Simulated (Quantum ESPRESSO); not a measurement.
# MgO (Periclase) under biaxial strain, [001] free, part 2 of 3

How do the gap, the valleys and the masses of MgO (Periclase) change in a film strained to its substrate, grown along [001]? The cell was relaxed beforehand at this level; its volume lies 2.1 % over that of the starting entry.

Quantum ESPRESSO 7.5; DFT PBE, scalar-relativistic, plane waves, SSSP efficiency pseudopotentials.

So far, gap (eV): step 4 (band edges, strain +0 %) 4.49; step 6 (strain -0.005) 4.54; step 8 (strain 0.005) 4.42.

The database entry behind the starting cell differs from later determinations by our own check (about 0.1 % long), so it need not match the best structure at ambient conditions.

### 10. Band edges, strain -1 %

Input file bands.in:

```
&control
  verbosity = 'high'
   calculation = 'bands'
   prefix = 'x'
   outdir = './tmp'
   pseudo_dir = './pseudo'
/
&system
  nbnd = 12
   ibrav = 0
   nat = 2
   ntyp = 2
   ecutwfc = 60.0
   ecutrho = 480.0
   occupations = 'smearing'
   smearing = 'gaussian'
   degauss = 0.001
/
&electrons
  diago_full_acc = .true.
  diago_thr_init = 1.0d-9
   conv_thr = 1.0d-10
   mixing_beta = 0.7
   electron_maxstep = 100
/
ATOMIC_SPECIES
 Mg     24.3050  Mg.upf
 O      15.9990  O.upf
CELL_PARAMETERS angstrom
     0.000000000    2.101997120    2.137621418
     2.101997120    0.000000000    2.137621418
     2.101997120    2.101997120    0.000000000
ATOMIC_POSITIONS crystal
 Mg     0.000000000   0.000000000   0.000000000
 O      0.500000000   0.500000000   0.500000000
K_POINTS crystal
 106
   0.000000000  0.000000000  0.000000000 1
   0.000000000  0.002676346  0.002676346 1
   0.002676346  0.000000000  0.002676346 1
   0.002721704  0.002721704  0.000000000 1
   0.001892462  0.001892462  0.003784925 1
  -0.001892462  0.001892462  0.000000000 1
   0.001924535  0.003816998  0.001892462 1
  -0.001924535 -0.000032073  0.001892462 1
      [... 98 more points cut here ...]
```

Started as:

```
> OMP_NUM_THREADS=1 mpirun -n 4 pw.x -nk 4 -in bands.in > bands.out
```

Log:

```text
[banner, memory and clock lines left out]
Program PWSCF v.7.5

     file Mg.upf: wavefunction(s)  3S renormalized
     file O.upf: wavefunction(s)  2P renormalized

     Atomic positions and unit cell read from directory:
     ./tmp/x.save/

     Message from routine setup:
     using ibrav=0 with symmetry is DISCOURAGED, use correct ibrav instead

     G-vector sticks info

     bravais-lattice index     =            0
     lattice parameter (alat)  =       5.6653  a.u.
     unit-cell volume          =     127.4740 (a.u.)^3
     number of atoms/cell      =            2
[...]
25.1264  26.6562  27.1954  28.9611

          k = 0.0000 0.0038-0.0000 (   965 PWs)   bands (ev):

   -11.7081   5.5075   5.5080   5.5433  10.1354  21.1620  21.3366  21.3388
    25.1264  26.6562  27.1954  28.9611

          k =-0.0000 0.0000 0.0038 (   965 PWs)   bands (ev):

   -11.7081   5.5080   5.5080   5.5427  10.1354  21.1600  21.3388  21.3388
    25.1263  26.6537  27.1977  28.9634

     [... levels at further points cut ...]
          k = 0.0083-0.0083-0.0083 (   965 PWs)   bands (ev):

   -11.7067   5.5005   5.5072   5.5398  10.1447  21.1548  21.3226  21.3420
    25.1571  26.6400  27.1795  28.9768

     XML data file, pseudopotentials, collected wavefunctions
```

It took 7.7 s on 4 MPI ranks of Arm Neoverse V1, shared host; peak memory 0.22 GiB.

Principal masses from central differences at 0.008 and 0.03 1/Å; none where several bands meet, where no mass tensor could be fitted or where the gap at the point is too small for a parabola; 0.04 and 0.08 1/Å away from Γ, extrapolated to zero step, since the plane-wave count jumps with k; none for the valence maximum, since another band lies close below it and the curvature changes within a few kT or between the two step lengths. Band extrema:

| band | point | k1 | k2 | k3 | valleys in the zone | degeneracy | E - E_VBM (eV) | direct gap there (eV) | m1 (m_e) | m2 (m_e) | m3 (m_e) | DOS mass of one valley (m_e) | conductivity mass (m_e) | non-parabolicity (1/eV) |
| --- | --- | --- | --- | --- | --- | --- | --- | --- | --- | --- | --- | --- | --- | --- |
| conduction | Γ | 0 | 0 | 0 | 1 | 1 | 4.591 | 4.591 | 0.334 | 0.346 | 0.346 | 0.342 | 0.342 | - |
| valence | Γ | 0 | 0 | 0 | 1 | 1 | 0 | 4.591 | - | - | - | - | - | - |

The gap is 4.591 eV, +102 meV against the first member of the series.

### 11. Cell, strain +1 %

The cell differs from the one that the last finished run ended in (a 2.998 → 3.008 Å, b 2.998 → 3.008 Å, c 2.973 → 3.033 Å, α 60.3 → 59.7°, β 60.3 → 59.7°, γ 59.4 → 60.5°).

Input file scf.in:

```
&control
   calculation = 'scf'
   prefix = 'x'
   outdir = './tmp'
   pseudo_dir = './pseudo'
   tprnfor = .true.
   tstress = .true.
/
&system
   ibrav = 0
   nat = 2
   ntyp = 2
   ecutwfc = 60.0
   ecutrho = 480.0
   occupations = 'smearing'
   smearing = 'gaussian'
   degauss = 0.001
/
&electrons
   conv_thr = 1.0d-10
   mixing_beta = 0.7
   electron_maxstep = 100
/
ATOMIC_SPECIES
 Mg     24.3050  Mg.upf
 O      15.9990  O.upf
CELL_PARAMETERS angstrom
     0.000000000    2.144461708    2.109393507
     2.144461708    0.000000000    2.109393507
     2.144461708    2.144461708    0.000000000
ATOMIC_POSITIONS crystal
 Mg     0.000000000   0.000000000   0.000000000
 O      0.500000000   0.500000000   0.500000000
K_POINTS automatic
 8 8 8 0 0 0
```

Started as:

```
> OMP_NUM_THREADS=1 mpirun -n 4 pw.x -nk 4 -in scf.in > scf.out
```

Log:

```text
[banner, memory and clock lines left out]
Program PWSCF v.7.5

     file Mg.upf: wavefunction(s)  3S renormalized
     file O.upf: wavefunction(s)  2P renormalized
     Message from routine setup:
     using ibrav=0 with symmetry is DISCOURAGED, use correct ibrav instead

     G-vector sticks info

     bravais-lattice index     =            0
     lattice parameter (alat)  =       5.6844  a.u.
     unit-cell volume          =     130.9245 (a.u.)^3
[...]
Total force =     0.000000     Total SCF correction =     0.000000

     Computing stress (Cartesian axis) and pressure

          total   stress  (Ry/bohr**3)                   (kbar)     P=      -19.36
  -0.00019729  -0.00000000   0.00000000          -29.02       -0.00        0.00
  -0.00000000  -0.00019729  -0.00000000           -0.00      -29.02       -0.00
   0.00000000   0.00000000  -0.00000034            0.00        0.00       -0.05

     XML data file, charge density, pseudopotentials, collected wavefunctions
[key lines of the parts left out:]
!    total energy              =     -75.53744125 Ry
the Fermi energy is     5.8413 ev
convergence has been achieved in  10 iterations
```

It took 4.1 s on 4 MPI ranks; peak memory 0.22 GiB; 16 s of CPU time.

With a free strain of -0.65 %, built into this cell, the stress on the free axis is gone.

### 12. Band edges, strain +1 %

Input file bands.in:

```
&control
  verbosity = 'high'
   calculation = 'bands'
   prefix = 'x'
   outdir = './tmp'
   pseudo_dir = './pseudo'
/
&system
  nbnd = 12
   ibrav = 0
   nat = 2
   ntyp = 2
   ecutwfc = 60.0
   ecutrho = 480.0
   occupations = 'smearing'
   smearing = 'gaussian'
   degauss = 0.001
/
&electrons
  diago_full_acc = .true.
  diago_thr_init = 1.0d-9
   conv_thr = 1.0d-10
   mixing_beta = 0.7
   electron_maxstep = 100
/
ATOMIC_SPECIES
 Mg     24.3050  Mg.upf
 O      15.9990  O.upf
CELL_PARAMETERS angstrom
     0.000000000    2.144461708    2.109393507
     2.144461708    0.000000000    2.109393507
     2.144461708    2.144461708    0.000000000
ATOMIC_POSITIONS crystal
 Mg     0.000000000   0.000000000   0.000000000
 O      0.500000000   0.500000000   0.500000000
K_POINTS crystal
 106
   0.000000000  0.000000000  0.000000000 1
   0.000000000  0.002730413  0.002730413 1
   0.002730413  0.000000000  0.002730413 1
   0.002685763  0.002685763  0.000000000 1
   0.001930694  0.001930694  0.003861388 1
  -0.001930694  0.001930694  0.000000000 1
   0.001899121  0.003829815  0.001930694 1
  -0.001899121  0.000031572  0.001930694 1
      [... 98 more points cut here ...]
```

Started as:

```
> OMP_NUM_THREADS=1 mpirun -n 4 pw.x -nk 4 -in bands.in > bands.out
```

Log:

```text
[banner, memory and clock lines left out]
Program PWSCF v.7.5

     file Mg.upf: wavefunction(s)  3S renormalized
     file O.upf: wavefunction(s)  2P renormalized

     Atomic positions and unit cell read from directory:
     ./tmp/x.save/

     Message from routine setup:
     using ibrav=0 with symmetry is DISCOURAGED, use correct ibrav instead

     G-vector sticks info

     bravais-lattice index     =            0
     lattice parameter (alat)  =       5.6844  a.u.
     unit-cell volume          =     130.9245 (a.u.)^3
     number of atoms/cell      =            2
[...]
24.6497  26.1508  26.6818  28.3994

          k = 0.0000 0.0038 0.0000 (   997 PWs)   bands (ev):

   -11.8323   5.2355   5.2734   5.2740   9.6256  20.8126  20.8147  20.9835
    24.6497  26.1508  26.6818  28.3994

          k =-0.0000 0.0000 0.0038 (   997 PWs)   bands (ev):

   -11.8323   5.2350   5.2739   5.2739   9.6255  20.8147  20.8147  20.9813
    24.6499  26.1531  26.6799  28.3994

     [... levels at further points cut ...]
          k = 0.0083-0.0083-0.0083 (  1001 PWs)   bands (ev):

   -11.8310   5.2310   5.2673   5.2731   9.6351  20.7974  20.8177  20.9772
    24.6805  26.1346  26.6619  28.4091

     XML data file, pseudopotentials, collected wavefunctions
```

The job ended after 8.8 s (4 MPI ranks; peak memory 0.22 GiB; 35 s of CPU time).

Principal masses from central differences at 0.008 and 0.03 1/Å; none where several bands meet, where no mass tensor could be fitted or where the gap at the point is too small for a parabola; 0.04 and 0.08 1/Å away from Γ, extrapolated to zero step, since the plane-wave count jumps with k. Band extrema:

| band | point | k1 | k2 | k3 | valleys in the zone | degeneracy | E - E_VBM (eV) | direct gap there (eV) | m1 (m_e) | m2 (m_e) | m3 (m_e) | DOS mass of one valley (m_e) | conductivity mass (m_e) | non-parabolicity (1/eV) |
| --- | --- | --- | --- | --- | --- | --- | --- | --- | --- | --- | --- | --- | --- | --- |
| conduction | Γ | 0 | 0 | 0 | 1 | 1 | 4.351 | 4.351 | 0.329 | 0.329 | 0.341 | 0.333 | 0.333 | - |
| valence | Γ | 0 | 0 | 0 | 1 | 2 | 0 | 4.351 | - | - | - | - | - | - |

The gap is 4.351 eV, -139 meV against the first member of the series.

### 13. Cell, strain -1.5 %

The cell differs from the one that the last finished run ended in (a 3.008 → 2.996 Å, b 3.008 → 2.996 Å, c 3.033 → 2.958 Å, α 59.7 → 60.4°, β 59.7 → 60.4°, γ 60.5 → 59.2°).

scf.in, as its differences from that of step 11:

```diff
@@ -27,5 +27,5 @@
 CELL_PARAMETERS angstrom
-     0.000000000    2.144461708    2.109393507
-     2.144461708    0.000000000    2.109393507
-     2.144461708    2.144461708    0.000000000
+     0.000000000    2.091380973    2.145205122
+     2.091380973    0.000000000    2.145205122
+     2.091380973    2.091380973    0.000000000
 ATOMIC_POSITIONS crystal
```

Started as:

```
> OMP_NUM_THREADS=1 mpirun -n 4 pw.x -nk 4 -in scf.in > scf.out
```

Log:

```text
[banner, memory and clock lines left out]
Program PWSCF v.7.5

     file Mg.upf: wavefunction(s)  3S renormalized
     file O.upf: wavefunction(s)  2P renormalized
     Message from routine setup:
     using ibrav=0 with symmetry is DISCOURAGED, use correct ibrav instead

     G-vector sticks info

     bravais-lattice index     =            0
     lattice parameter (alat)  =       5.6615  a.u.
     unit-cell volume          =     126.6373 (a.u.)^3
[...]
Total force =     0.000000     Total SCF correction =     0.000000

     Computing stress (Cartesian axis) and pressure

          total   stress  (Ry/bohr**3)                   (kbar)     P=       33.97
   0.00034612   0.00000000  -0.00000000           50.92        0.00       -0.00
   0.00000000   0.00034612  -0.00000000            0.00       50.92       -0.00
  -0.00000000   0.00000000   0.00000052           -0.00        0.00        0.08

     XML data file, charge density, pseudopotentials, collected wavefunctions
[key lines of the parts left out:]
!    total energy              =     -75.53696295 Ry
the Fermi energy is     6.4733 ev
convergence has been achieved in  10 iterations
```

Run time: 4 s. Hardware: 4 MPI ranks; peak memory 0.22 GiB; 16 s of CPU time.

With a free strain of +1.03 %, built into this cell, the stress on the free axis is gone.

### 14. Band edges, strain -1.5 %

Input file bands.in:

```
&control
  verbosity = 'high'
   calculation = 'bands'
   prefix = 'x'
   outdir = './tmp'
   pseudo_dir = './pseudo'
/
&system
  nbnd = 12
   ibrav = 0
   nat = 2
   ntyp = 2
   ecutwfc = 60.0
   ecutrho = 480.0
   occupations = 'smearing'
   smearing = 'gaussian'
   degauss = 0.001
/
&electrons
  diago_full_acc = .true.
  diago_thr_init = 1.0d-9
   conv_thr = 1.0d-10
   mixing_beta = 0.7
   electron_maxstep = 100
/
ATOMIC_SPECIES
 Mg     24.3050  Mg.upf
 O      15.9990  O.upf
CELL_PARAMETERS angstrom
     0.000000000    2.091380973    2.145205122
     2.091380973    0.000000000    2.145205122
     2.091380973    2.091380973    0.000000000
ATOMIC_POSITIONS crystal
 Mg     0.000000000   0.000000000   0.000000000
 O      0.500000000   0.500000000   0.500000000
K_POINTS crystal
 106
   0.000000000  0.000000000  0.000000000 1
   0.000000000  0.002662829  0.002662829 1
   0.002662829  0.000000000  0.002662829 1
   0.002731360  0.002731360  0.000000000 1
   0.001882904  0.001882904  0.003765809 1
  -0.001882904  0.001882904  0.000000000 1
   0.001931363  0.003814268  0.001882904 1
  -0.001931363 -0.000048459  0.001882904 1
      [... 98 more points cut here ...]
```

Started as:

```
> OMP_NUM_THREADS=1 mpirun -n 4 pw.x -nk 4 -in bands.in > bands.out
```

Log:

```text
[banner, memory and clock lines left out]
Program PWSCF v.7.5

     file Mg.upf: wavefunction(s)  3S renormalized
     file O.upf: wavefunction(s)  2P renormalized

     Atomic positions and unit cell read from directory:
     ./tmp/x.save/

     Message from routine setup:
     using ibrav=0 with symmetry is DISCOURAGED, use correct ibrav instead

     G-vector sticks info

     bravais-lattice index     =            0
     lattice parameter (alat)  =       5.6615  a.u.
     unit-cell volume          =     126.6373 (a.u.)^3
     number of atoms/cell      =            2
[...]
25.2499  26.6493  27.4649  28.9529

          k = 0.0000 0.0038-0.0000 (   953 PWs)   bands (ev):

   -11.6780   5.5662   5.5667   5.6181  10.2608  21.2063  21.4732  21.4754
    25.2499  26.6493  27.4649  28.9529

          k =-0.0000 0.0000 0.0038 (   954 PWs)   bands (ev):

   -11.6780   5.5668   5.5668   5.6175  10.2608  21.2043  21.4754  21.4754
    25.2496  26.6466  27.4672  28.9552

     [... levels at further points cut ...]
          k = 0.0083-0.0083-0.0083 (   956 PWs)   bands (ev):

   -11.6767   5.5594   5.5660   5.6144  10.2700  21.1999  21.4584  21.4786
    25.2806  26.6334  27.4491  28.9689

     XML data file, pseudopotentials, collected wavefunctions
```

Elapsed: 7.7 s, on 4 MPI ranks; peak memory 0.22 GiB; 30 s of CPU time.

Principal masses from central differences at 0.008 and 0.03 1/Å; none where several bands meet, where no mass tensor could be fitted or where the gap at the point is too small for a parabola; 0.04 and 0.08 1/Å away from Γ, extrapolated to zero step, since the plane-wave count jumps with k; none for the valence maximum, since another band lies close below it and the curvature changes within a few kT or between the two step lengths. Band extrema:

| band | point | k1 | k2 | k3 | valleys in the zone | degeneracy | E - E_VBM (eV) | direct gap there (eV) | m1 (m_e) | m2 (m_e) | m3 (m_e) | DOS mass of one valley (m_e) | conductivity mass (m_e) | non-parabolicity (1/eV) |
| --- | --- | --- | --- | --- | --- | --- | --- | --- | --- | --- | --- | --- | --- | --- |
| conduction | Γ | 0 | 0 | 0 | 1 | 1 | 4.642 | 4.642 | 0.332 | 0.351 | 0.351 | 0.345 | 0.344 | - |
| valence | Γ | 0 | 0 | 0 | 1 | 1 | 0 | 4.642 | - | - | - | - | - | - |

The gap is 4.642 eV, +153 meV against the first member of the series.

### 15. Cell, strain +1.5 %

The cell differs from the one that the last finished run ended in (a 2.996 → 3.011 Å, b 2.996 → 3.011 Å, c 2.958 → 3.048 Å, α 60.4 → 59.6°, β 60.4 → 59.6°, γ 59.2 → 60.8°).

scf.in, as its differences from that of step 13:

```diff
@@ -27,5 +27,5 @@
 CELL_PARAMETERS angstrom
-     0.000000000    2.091380973    2.145205122
-     2.091380973    0.000000000    2.145205122
-     2.091380973    2.091380973    0.000000000
+     0.000000000    2.155077855    2.102807338
+     2.155077855    0.000000000    2.102807338
+     2.155077855    2.155077855    0.000000000
 ATOMIC_POSITIONS crystal
```

Started as:

```
> OMP_NUM_THREADS=1 mpirun -n 4 pw.x -nk 4 -in scf.in > scf.out
```

Log:

```text
[banner, memory and clock lines left out]
Program PWSCF v.7.5

     file Mg.upf: wavefunction(s)  3S renormalized
     file O.upf: wavefunction(s)  2P renormalized
     Message from routine setup:
     using ibrav=0 with symmetry is DISCOURAGED, use correct ibrav instead

     G-vector sticks info

     bravais-lattice index     =            0
     lattice parameter (alat)  =       5.6900  a.u.
     unit-cell volume          =     131.8111 (a.u.)^3
[...]
Total force =     0.000000     Total SCF correction =     0.000000

     Computing stress (Cartesian axis) and pressure

          total   stress  (Ry/bohr**3)                   (kbar)     P=      -28.03
  -0.00028578  -0.00000000   0.00000000          -42.04       -0.00        0.00
  -0.00000000  -0.00028578   0.00000000           -0.00      -42.04        0.00
   0.00000000   0.00000000  -0.00000003            0.00        0.00       -0.00

     XML data file, charge density, pseudopotentials, collected wavefunctions
[key lines of the parts left out:]
!    total energy              =     -75.53714475 Ry
the Fermi energy is     5.7236 ev
convergence has been achieved in  10 iterations
```

Wall time 4.1 s (4 MPI ranks); peak memory 0.22 GiB.

With a free strain of -0.96 %, built into this cell, the stress on the free axis is gone.

### 16. Band edges, strain +1.5 %

Input file bands.in:

```
&control
  verbosity = 'high'
   calculation = 'bands'
   prefix = 'x'
   outdir = './tmp'
   pseudo_dir = './pseudo'
/
&system
  nbnd = 12
   ibrav = 0
   nat = 2
   ntyp = 2
   ecutwfc = 60.0
   ecutrho = 480.0
   occupations = 'smearing'
   smearing = 'gaussian'
   degauss = 0.001
/
&electrons
  diago_full_acc = .true.
  diago_thr_init = 1.0d-9
   conv_thr = 1.0d-10
   mixing_beta = 0.7
   electron_maxstep = 100
/
ATOMIC_SPECIES
 Mg     24.3050  Mg.upf
 O      15.9990  O.upf
CELL_PARAMETERS angstrom
     0.000000000    2.155077855    2.102807338
     2.155077855    0.000000000    2.102807338
     2.155077855    2.155077855    0.000000000
ATOMIC_POSITIONS crystal
 Mg     0.000000000   0.000000000   0.000000000
 O      0.500000000   0.500000000   0.500000000
K_POINTS crystal
 106
   0.000000000  0.000000000  0.000000000 1
   0.000000000  0.002743930  0.002743930 1
   0.002743930  0.000000000  0.002743930 1
   0.002677377  0.002677377  0.000000000 1
   0.001940252  0.001940252  0.003880504 1
  -0.001940252  0.001940252  0.000000000 1
   0.001893192  0.003833444  0.001940252 1
  -0.001893192  0.000047060  0.001940252 1
      [... 98 more points cut here ...]
```

Started as:

```
> OMP_NUM_THREADS=1 mpirun -n 4 pw.x -nk 4 -in bands.in > bands.out
```

Log:

```text
[banner, memory and clock lines left out]
Program PWSCF v.7.5

     file Mg.upf: wavefunction(s)  3S renormalized
     file O.upf: wavefunction(s)  2P renormalized

     Atomic positions and unit cell read from directory:
     ./tmp/x.save/

     Message from routine setup:
     using ibrav=0 with symmetry is DISCOURAGED, use correct ibrav instead

     G-vector sticks info

     bravais-lattice index     =            0
     lattice parameter (alat)  =       5.6900  a.u.
     unit-cell volume          =     131.8111 (a.u.)^3
     number of atoms/cell      =            2
[...]
24.5348  25.8979  26.6866  28.1202

          k =-0.0000 0.0038-0.0000 (  1017 PWs)   bands (ev):

   -11.8643   5.1570   5.2150   5.2156   9.4972  20.6870  20.6891  20.9388
    24.5348  25.8979  26.6866  28.1202

          k = 0.0000-0.0000 0.0038 (  1017 PWs)   bands (ev):

   -11.8643   5.1565   5.2156   5.2156   9.4972  20.6890  20.6890  20.9366
    24.5350  25.9002  26.6850  28.1202

     [... levels at further points cut ...]
          k = 0.0083-0.0083-0.0083 (  1017 PWs)   bands (ev):

   -11.8630   5.1527   5.2087   5.2147   9.5068  20.6724  20.6920  20.9317
    24.5656  25.8816  26.6649  28.1325

     XML data file, pseudopotentials, collected wavefunctions
```

Wall time 8.8 s (4 MPI ranks); peak memory 0.22 GiB.

Principal masses from central differences at 0.008 and 0.03 1/Å; none where several bands meet, where no mass tensor could be fitted or where the gap at the point is too small for a parabola; 0.04 and 0.08 1/Å away from Γ, extrapolated to zero step, since the plane-wave count jumps with k. Band extrema:

| band | point | k1 | k2 | k3 | valleys in the zone | degeneracy | E - E_VBM (eV) | direct gap there (eV) | m1 (m_e) | m2 (m_e) | m3 (m_e) | DOS mass of one valley (m_e) | conductivity mass (m_e) | non-parabolicity (1/eV) |
| --- | --- | --- | --- | --- | --- | --- | --- | --- | --- | --- | --- | --- | --- | --- |
| conduction | Γ | 0 | 0 | 0 | 1 | 1 | 4.281 | 4.281 | 0.324 | 0.324 | 0.342 | 0.33 | 0.33 | - |
| valence | Γ | 0 | 0 | 0 | 1 | 2 | 0 | 4.281 | - | - | - | - | - | - |

The gap is 4.281 eV, -208 meV against the first member of the series.

(Continued in part 3 of 3.)

[Launcher and loader lines and one remark on files are left out of these logs.]

[Logs are printed without paths, hosts, clocks, repeated set-up lines and the standing remarks that a program may print on its own settings, such as how far it seeks lower states.]

[Hosts, paths, dates, database ids (printed as entryN), source tags and the programs' standing remarks are cut or masked in the printed files.]
